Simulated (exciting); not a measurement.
**Core excitons at the O K edge of NbAgO3**

Aim: the O K absorption edge of NbAgO3 with the electron–hole interaction treated explicitly, and what each term of the kernel does.

Program: exciting sodium. Level of theory: X-ray absorption, core-level Bethe-Salpeter equation, exchange and statically screened direct term, Tamm-Dancoff, all-electron LAPW+lo LDA. Results are calculated unless marked as measured.

### Step 1. The starting structure

The structure is cubic, space group Pm-3m (No. 221). The conventional cell has a = 4.024 Å, b = 4.024 Å, c = 4.024 Å, α = 90.00°, β = 90.00°, γ = 90.00°. Ag has 12 O at 2.85 Å nearest. Nearest to Nb lie 6 O at 2.01 Å. O has 2 Nb at 2.01 Å nearest. Farther neighbours and most contacts between anions are not listed.

As a file:

```
Ag Nb O
1.0
     4.02399    0.00000    0.00000
     0.00000    4.02399    0.00000
     0.00000    0.00000    4.02399
Ag Nb O
1 1 3
Direct
  0.50000 0.50000 0.50000
  0.00000 0.00000 0.00000
  0.00000 0.00000 0.50000
  0.00000 0.50000 0.00000
  0.50000 0.00000 0.00000
```

Differences between curves are given as r.m.s. difference over r.m.s. height.

### Step 2. Ground state

The species files are the program's own, with muffin-tin radii set in the input.

Input file input.xml:

```
<input>
  <title>NbAgO3</title>
  <structure speciespath="." autormt="false" epslat="1.0e-5">
    <crystal>
      <basevect>7.6042314679 0.0000000000 0.0000000000</basevect>
      <basevect>0.0000000000 7.6042314679 0.0000000000</basevect>
      <basevect>0.0000000000 0.0000000000 7.6042314679</basevect>
    </crystal>
    <species speciesfile="Ag.xml" rmt="2.248">
      <atom coord="0.5000000000 0.5000000000 0.5000000000"/>
    </species>
    <species speciesfile="Nb.xml" rmt="2.138">
      <atom coord="0.0000000000 0.0000000000 0.0000000000"/>
    </species>
    <species speciesfile="O.xml" rmt="1.550">
      <atom coord="0.0000000000 0.0000000000 0.5000000000"/>
      <atom coord="0.0000000000 0.5000000000 0.0000000000"/>
      <atom coord="0.5000000000 0.0000000000 0.0000000000"/>
    </species>
  </structure>
  <groundstate do="fromscratch" xctype="LDA_PW" ngridk="4 4 4" rgkmax="7" gmaxvr="14" nempty="8" swidth="0.001" maxscl="100" epsengy="1e-5"/>
</input>
```

Started as:

```
OMP_NUM_THREADS=1 mpirun -n 2 exciting
```

Numbers of over 12 decimals in the logs are rounded to 6 here.

The program printed:

```text
EXCITING SODIUM started
********************************************************************************
* Ground-state run starting from atomic densities                              *
********************************************************************************
+ Starting initialization                                                      +
[... lattice and species ...]
 Spin treatment                             :    spin-unpolarised
 Number of Bravais lattice symmetries       :      48
[...]
+ Self-consistent loop stopped                                                 +
 STATE.OUT is written
********************************************************************************
* Groundstate module stopped                                                   *
********************************************************************************
 Total time spent (seconds)                 :        72.22
- CAUTION! Warnings have been written in file WARNING.OUT !                    -
| EXCITING SODIUM stopped                                                      =
[key lines of the parts left out:]
Total energy                               :     -9353.43401011
Fermi energy                               :         0.21730015
```

It took 74 s on 2 MPI ranks of Arm Neoverse V2, shared host.

The warnings file holds hints only, no warning.

The mesh shows a gap of 1.29 eV. Core levels (Dirac, from the valence top):

```
atom  level  energy (eV)
   O  1s1/2       -500.7
```

### Step 3. A richer basis for the empty states

Each species file gets more local orbitals, built from u and its energy derivative at 0.15 Ha and u at 0.9 Ha.

input.xml is that of step 2.

Input file SPECIES.xml, added lines:

```
<lo l="L">  <!-- L = 0, 1, 2 -->
  <wf matchingOrder="0" trialEnergy="0.1500" searchE="false"/>
  <wf matchingOrder="1" trialEnergy="0.1500" searchE="false"/>
  <wf matchingOrder="0" trialEnergy="0.9000" searchE="false"/>
</lo>
```

Started as:

```
OMP_NUM_THREADS=1 mpirun -n 2 exciting
```

The program printed:

```text
EXCITING SODIUM started
********************************************************************************
* Ground-state run starting from atomic densities                              *
********************************************************************************
+ Starting initialization                                                      +
[... lattice and species ...]
 Spin treatment                             :    spin-unpolarised
 Number of Bravais lattice symmetries       :      48
[...]
+ Self-consistent loop stopped                                                 +
 STATE.OUT is written
********************************************************************************
* Groundstate module stopped                                                   *
********************************************************************************
 Total time spent (seconds)                 :        75.00
- CAUTION! Warnings have been written in file WARNING.OUT !                    -
| EXCITING SODIUM stopped                                                      =
[key lines of the parts left out:]
Total energy                               :     -9353.43566293
Fermi energy                               :         0.21777760
```

The job ended after 76 s (2 MPI ranks).

Against the first ground state the total energy moves by -9 meV an atom and the gap by 0.00 eV.

### Step 4. Screening, kernels and BSE for O atom 3

The absorber has 2 Nb at 2.01 Å (linear, site symmetry 4/mmm).

Changes to input.xml since step 3:

```diff
@@ -20,3 +20,20 @@
   </structure>
-  <groundstate do="fromscratch" xctype="LDA_PW" ngridk="4 4 4" rgkmax="7" gmaxvr="14" nempty="8" swidth="0.001" maxscl="100" epsengy="1e-5"/>
+  <groundstate do="skip" xctype="LDA_PW" ngridk="4 4 4" rgkmax="7" gmaxvr="14" nempty="8" swidth="0.001" maxscl="100" epsengy="1e-5"/>
+  <xs xstype="BSE" ngridk="4 4 4" ngridq="4 4 4" vkloff="0.097 0.273 0.493" rgkmax="7" nempty="33" gqmax="3" lmaxapwwf="5" lmaxemat="2" broad="0.01654" tevout="true">
+    <energywindow intv="18.004 19.621" points="439"/>
+    <screening screentype="full" nempty="54"/>
+    <BSE xas="true" xasspecies="3" xasatom="1" xasedge="K" bsetype="singlet" nstlxas="1 29"/>
+    <qpointset>
+      <qpoint>0 0 0</qpoint>
+    </qpointset>
+    <plan>
+      <doonly task="xsgeneigvec"/>
+      <doonly task="writepmatxs"/>
+      <doonly task="scrgeneigvec"/>
+      <doonly task="scrwritepmat"/>
+      <doonly task="screen"/>
+      <doonly task="scrcoulint"/>
+      <doonly task="exccoulint"/>
+    </plan>
+  </xs>
 </input>
```

Input file input.xml for the last start (plan only):

```
  <plan>
    <doonly task="bse"/>
  </plan>
```

Started as:

```
OMP_NUM_THREADS=1 mpirun -n 2 exciting
OMP_NUM_THREADS=2 exciting
```

The program printed:

```text
| EXCITING SODIUM started for task xsgeneigvec ( 301)                          =
One-shot GS runs for BSE calculations
One-shot GS runs for k+qmt/2 grids
Info(xsgeneigvec): Generating eigenvectors for Q-point      1
Info(xsgeneigvec): Generation of eigenvectors finished
| EXCITING SODIUM started for task writepmatxs ( 320)                          =
Info(writepmatxs): Momentum matrix elements finished
| EXCITING SODIUM started for task scrgeneigvec ( 401)                         =
One-shot GS runs for BSE calculations
One-shot GS runs for k+qmt/2 grids
[...]
Info(setup_bse_block): Setting up RR part of hamiltonian
Info(setup_bse_block): Singlet spin state
Info(bse): Diagonalizing RR Hamiltonian (TDA)
Info(bse): Invoking Lapack routine ZHEEVR
      3712 eigen solutions found in the interval:
         i1=       1 i2=    3712
Info(bse): Writing excition energies and oscillator strengths to text file.
Info(makespectrum_dist): Making spectrum using formula for coupling with time reversed AR basis.
Info(makespectrum_dist): Using formalism for vanishing momentum transfer.
Info(writederived): Writing quantities derived from the macroscopic dielectric function.
Info(bselauncher): Spectrum finished for iqmt=  1
Info(bselauncher): All done for BSE type singlet
```

It took 27 min on 2 MPI ranks.

Wall time by task: xsgeneigvec 28 s, writepmatxs 10 s, scrgeneigvec 27 s, scrwritepmat 6.5 s, screen 4.5 min, scrcoulint 9.8 min, exccoulint 11 min, bse 42 s.

The O K spectrum of O atom 3 (energy from the Kohn–Sham onset, core level to the lowest empty state found on the meshes used, 501.91 eV; the ground-state mesh sets it, and the shifted mesh has its lowest transition 0.19 eV above it; Im ε scaled to the maximum of the singlet run; cut below the end of the band set):

```
E (eV)  Im ε
  -3.5  0.02
  -3.0  0.03
  -2.5  0.04
  -2.0  0.05
  -1.5  0.08
  -1.0  0.13
  -0.5  0.26
   0.0  0.59
   0.5  0.66
   1.0  0.96
   1.5  0.75
   2.0  0.46
   2.5  0.40
   3.0  0.36
   3.5  0.39
   4.0  0.39
   4.5  0.37
   5.0  0.34
   5.5  0.37
   6.0  0.55
   6.5  0.65
   7.0  0.54
   7.5  0.44
   8.0  0.37
   8.5  0.26
   9.0  0.18
   9.5  0.15
  10.0  0.11
  10.5  0.12
  11.0  0.21
  11.5  0.42
  12.0  0.51
  12.5  0.45
  13.0  0.31
  13.5  0.23
  14.0  0.15
  14.5  0.13
  15.0  0.15
  15.5  0.17
  16.0  0.16
  16.5  0.16
  17.0  0.20
  17.5  0.25
  18.0  0.29
  18.5  0.35
  19.0  0.32
  19.5  0.32
  20.0  0.29
  20.5  0.21
  21.0  0.17
  21.5  0.14
  22.0  0.11
  22.5  0.09
  23.0  0.08
```

Maxima (height): 1.1 eV (1.00), 3.7 eV (0.42), 6.4 eV (0.66), 12.0 eV (0.51), 15.5 eV (0.17) and 18.6 eV (0.35).

The Hamiltonian has 3712 rows. The lowest groups of eigenvalues and the brightest ones, on the scale above (the program counts from the shifted mesh's onset, 0.19 eV higher). Core spinors bring spin-forbidden partners, so dark means forbidden by spin or by symmetry, and the shifted mesh splits states that symmetry would keep together:

```
energy (eV)  states within 10 meV  relative strength
     -0.152                     2               dark
     -0.103                     2             4.9e-4
     -0.041                     2             0.0096
     -0.027                     2             0.0029
     -0.004                     2             0.0032
      0.021                     3             0.0052
      0.039                     1               0.95
      0.095                     1               0.82
      0.935                     1               0.51
      1.174                     1               1.00
      3.697                     1               0.86
     11.577                     1               0.47
     11.988                     1               0.60
```

### Step 5. Independent particles

Changes to input.xml since step 4:

```diff
@@ -24,3 +24,3 @@
     <screening screentype="full" nempty="54"/>
-    <BSE xas="true" xasspecies="3" xasatom="1" xasedge="K" bsetype="singlet" nstlxas="1 29"/>
+    <BSE xas="true" xasspecies="3" xasatom="1" xasedge="K" bsetype="IP" nstlxas="1 29"/>
     <qpointset>
@@ -29,9 +29,3 @@
     <plan>
-      <doonly task="xsgeneigvec"/>
-      <doonly task="writepmatxs"/>
-      <doonly task="scrgeneigvec"/>
-      <doonly task="scrwritepmat"/>
-      <doonly task="screen"/>
-      <doonly task="scrcoulint"/>
-      <doonly task="exccoulint"/>
+      <doonly task="bse"/>
     </plan>
```

Started as:

```
OMP_NUM_THREADS=2 exciting
```

The program printed:

```text
| EXCITING SODIUM started for task bse ( 445)                                  =
Info(bselauncher): Init time:    1.235890
Info(bselauncher): Setting up and diagonalizing BSE Hamiltonian.
Info(bselauncher): Using momentum transfer vectors from list :   1 to  1
Info(bselauncher): Distributing qmt-points over   1 processes.
Info(bselauncher): BSE type: IP
Info(bselauncher): Momentum transfer list index: iqmt=  1
Info(bselauncher): Momentum transfer: vqmtl=   0.000   0.000   0.000
Info(bse): Inspecting occupations...
Info(setranges_modxs): Number of non-reduced k-points:       64
[...]
highest unoccupied state:  54
  Opening gap with a scissor of:      0.000/H      0.000/eV
Info(select_transitions): Number of participating transitions:    3712
Info(bse): Selecting transitions...
Info(bse):bsegap (eV):   502.102420
Info(bse): IP requested, nothing much to do
Info(bse): Writing excition energies and oscillator strengths to text file.
Info(makespectrum_dist): Making spectrum using formula for coupling with time reversed AR basis.
Info(makespectrum_dist): Using formalism for vanishing momentum transfer.
Info(writederived): Writing quantities derived from the macroscopic dielectric function.
Info(bselauncher): Spectrum finished for iqmt=  1
Info(bselauncher): All done for BSE type IP
```

The job ended after 3 s (2 threads).

Maxima (height): 2.3 eV (0.71), 3.2 eV (0.62), 8.4 eV (0.64), 13.3 eV (0.64) and 20.4 eV (0.48); 2 lower ones aren't listed. Against the singlet run the r.m.s. difference is 65 %. Moving the earlier curve by +1.4 eV leaves 26 %. The highest maximum lies at 2.3 eV (0.71), against 1.1 eV (1.00).

### Step 6. Exchange alone

Changes to input.xml since step 5:

```diff
@@ -24,3 +24,3 @@
     <screening screentype="full" nempty="54"/>
-    <BSE xas="true" xasspecies="3" xasatom="1" xasedge="K" bsetype="IP" nstlxas="1 29"/>
+    <BSE xas="true" xasspecies="3" xasatom="1" xasedge="K" bsetype="RPA" nstlxas="1 29"/>
     <qpointset>
```

Started as:

```
OMP_NUM_THREADS=2 exciting
```

The program printed:

```text
| EXCITING SODIUM started for task bse ( 445)                                  =
Info(bselauncher): Init time:    1.236123
Info(bselauncher): Setting up and diagonalizing BSE Hamiltonian.
Info(bselauncher): Using momentum transfer vectors from list :   1 to  1
Info(bselauncher): Distributing qmt-points over   1 processes.
Info(bselauncher): BSE type: RPA
Info(bselauncher): Momentum transfer list index: iqmt=  1
Info(bselauncher): Momentum transfer: vqmtl=   0.000   0.000   0.000
Info(bse): Inspecting occupations...
Info(setranges_modxs): Number of non-reduced k-points:       64
[...]
Info(setup_bse_block): Setting up RR part of hamiltonian
Info(setup_bse_block): Using RPA approximation
Info(bse): Diagonalizing RR Hamiltonian (TDA)
Info(bse): Invoking Lapack routine ZHEEVR
      3712 eigen solutions found in the interval:
         i1=       1 i2=    3712
Info(bse): Writing excition energies and oscillator strengths to text file.
Info(makespectrum_dist): Making spectrum using formula for coupling with time reversed AR basis.
Info(makespectrum_dist): Using formalism for vanishing momentum transfer.
Info(writederived): Writing quantities derived from the macroscopic dielectric function.
Info(bselauncher): Spectrum finished for iqmt=  1
Info(bselauncher): All done for BSE type RPA
```

Wall time 48 s (2 threads).

Maxima (height): 2.3 eV (0.68), 3.3 eV (0.62), 8.5 eV (0.65), 13.3 eV (0.64) and 20.4 eV (0.49); 2 lower ones aren't listed. Against the independent-particle run the r.m.s. difference is 4 %. The highest maximum lies at 2.3 eV (0.68), against 2.3 eV (0.71).

### Step 7. Broadening

Changed against the first singlet run: half width (eV) from 0.45 to 1.35.

Changes to input.xml since step 6:

```diff
@@ -21,6 +21,6 @@
   <groundstate do="skip" xctype="LDA_PW" ngridk="4 4 4" rgkmax="7" gmaxvr="14" nempty="8" swidth="0.001" maxscl="100" epsengy="1e-5"/>
-  <xs xstype="BSE" ngridk="4 4 4" ngridq="4 4 4" vkloff="0.097 0.273 0.493" rgkmax="7" nempty="33" gqmax="3" lmaxapwwf="5" lmaxemat="2" broad="0.01654" tevout="true">
+  <xs xstype="BSE" ngridk="4 4 4" ngridq="4 4 4" vkloff="0.097 0.273 0.493" rgkmax="7" nempty="33" gqmax="3" lmaxapwwf="5" lmaxemat="2" broad="0.04961" tevout="true">
     <energywindow intv="18.004 19.621" points="439"/>
     <screening screentype="full" nempty="54"/>
-    <BSE xas="true" xasspecies="3" xasatom="1" xasedge="K" bsetype="RPA" nstlxas="1 29"/>
+    <BSE xas="true" xasspecies="3" xasatom="1" xasedge="K" bsetype="singlet" nstlxas="1 29"/>
     <qpointset>
```

Started as:

```
OMP_NUM_THREADS=2 exciting
```

The program printed:

```text
| EXCITING SODIUM started for task bse ( 445)                                  =
Info(bselauncher): Init time:    1.245398
Info(bselauncher): Setting up and diagonalizing BSE Hamiltonian.
Info(bselauncher): Using momentum transfer vectors from list :   1 to  1
Info(bselauncher): Distributing qmt-points over   1 processes.
Info(bselauncher): BSE type: singlet
Info(bselauncher): Momentum transfer list index: iqmt=  1
Info(bselauncher): Momentum transfer: vqmtl=   0.000   0.000   0.000
Info(bse): Inspecting occupations...
[...]
Info(setup_bse_block): Setting up RR part of hamiltonian
Info(setup_bse_block): Singlet spin state
Info(bse): Diagonalizing RR Hamiltonian (TDA)
Info(bse): Invoking Lapack routine ZHEEVR
      3712 eigen solutions found in the interval:
         i1=       1 i2=    3712
Info(bse): Writing excition energies and oscillator strengths to text file.
Info(makespectrum_dist): Making spectrum using formula for coupling with time reversed AR basis.
Info(makespectrum_dist): Using formalism for vanishing momentum transfer.
Info(writederived): Writing quantities derived from the macroscopic dielectric function.
Info(bselauncher): Spectrum finished for iqmt=  1
Info(bselauncher): All done for BSE type singlet
```

Elapsed: 42 s, on 2 threads.

The spectrum differs from the singlet run by 29 % r.m.s. The highest maximum lies at 1.1 eV (0.53), against 1.1 eV (1.00). Only the width of each line changes; the area stays. A table step wider than the lines misses their tops.

```
E (eV)  first run  this run
 -10.0       0.01      0.02
  -9.0       0.01      0.02
  -8.0       0.01      0.02
  -7.0       0.01      0.03
  -6.0       0.01      0.03
  -5.0       0.01      0.04
  -4.0       0.02      0.06
  -3.0       0.03      0.08
  -2.0       0.05      0.13
  -1.0       0.13      0.23
   0.0       0.59      0.41
   1.0       0.96      0.53
   2.0       0.46      0.47
   3.0       0.36      0.40
   4.0       0.39      0.38
   5.0       0.34      0.38
   6.0       0.55      0.43
   7.0       0.54      0.42
   8.0       0.37      0.34
   9.0       0.18      0.25
  10.0       0.11      0.22
  11.0       0.21      0.26
  12.0       0.51      0.32
  13.0       0.31      0.28
  14.0       0.15      0.21
  15.0       0.15      0.19
  16.0       0.16      0.19
  17.0       0.20      0.21
  18.0       0.29      0.25
  19.0       0.32      0.26
  20.0       0.29      0.23
  21.0       0.17      0.17
  22.0       0.11      0.13
  23.0       0.08      0.10
```

### Step 8. The levels of theory side by side

```
  level  curve passes 0.15 (eV)  highest maximum (eV)  its height
     IP                     0.4                   2.3        0.71
    RPA                     0.4                   2.3        0.68
singlet                    -0.8                   1.1        1.00
```

```
E (eV)    IP   RPA  singlet
  -3.0  0.01  0.01     0.03
  -2.0  0.02  0.02     0.05
  -1.0  0.04  0.03     0.13
   0.0  0.09  0.08     0.59
   1.0  0.19  0.18     0.96
   2.0  0.58  0.53     0.46
   3.0  0.60  0.60     0.36
   4.0  0.34  0.35     0.39
   5.0  0.25  0.24     0.34
   6.0  0.25  0.25     0.55
   7.0  0.48  0.46     0.54
   8.0  0.63  0.62     0.37
   9.0  0.44  0.46     0.18
  10.0  0.19  0.20     0.11
  11.0  0.11  0.11     0.21
  12.0  0.21  0.20     0.51
  13.0  0.59  0.58     0.31
  14.0  0.45  0.48     0.15
  15.0  0.19  0.19     0.15
  16.0  0.19  0.19     0.16
  17.0  0.16  0.16     0.20
  18.0  0.24  0.24     0.29
  19.0  0.35  0.35     0.32
  20.0  0.42  0.42     0.29
  21.0  0.37  0.38     0.17
  22.0  0.22  0.24     0.11
  23.0  0.13  0.14     0.08
```

### Step 9. Outcome

* absorber and edge: O K, atom 3
* surroundings: 2 Nb at 2.01 Å (linear, site symmetry 4/mmm)
* first bright state: 0.04 eV from the Kohn–Sham onset, on this mesh
* highest maximum: 1.1 eV
* cost of the BSE run: 27 min on 2 MPI ranks of Arm Neoverse V2, shared host; the last task ran on as many threads

**Reading.** Is a core exciton bound? Undecided on this mesh: the first bright state (over 5 % of the brightest) lies at 0.04 eV from the Kohn–Sham onset and at -0.15 eV from the lowest bare transition of its own mesh; weaker or dark states reach down to -0.15 eV. Changing the half width (eV) from 0.45 to 1.35 alters the spectrum by 29 % r.m.s. Exchange alone changes the independent-particle spectrum by 4 % r.m.s. Binding energies aren't converged on 64 k points, and fine structure above the first lines is partly noise of the mesh. Exchange and the short-range direct term aren't converged in the kernel cutoff. The zero comes from the unshifted 4×4×4 ground-state mesh; it is exact only where the band minimum lies on that mesh. The Kohn–Sham onset, 502 eV, is no photon energy: the scale needs a rigid shift. Bands and screening come from semilocal DFT, whose small gap overscreens. Vibrations and energy-dependent lifetimes are left out. The structure is a Materials Project entry, computed there, and may be a hypothetical form.

[Banner, clock and machine lines of the logs are left out without a mark of their own.]

[Logs are printed without paths, hosts, clocks, repeated set-up lines and the standing remarks that a program may print on its own settings, such as how far it seeks lower states.]

[Hosts, paths, dates, database ids (printed as entryN), source tags and the programs' standing remarks are cut or masked in the printed files.]
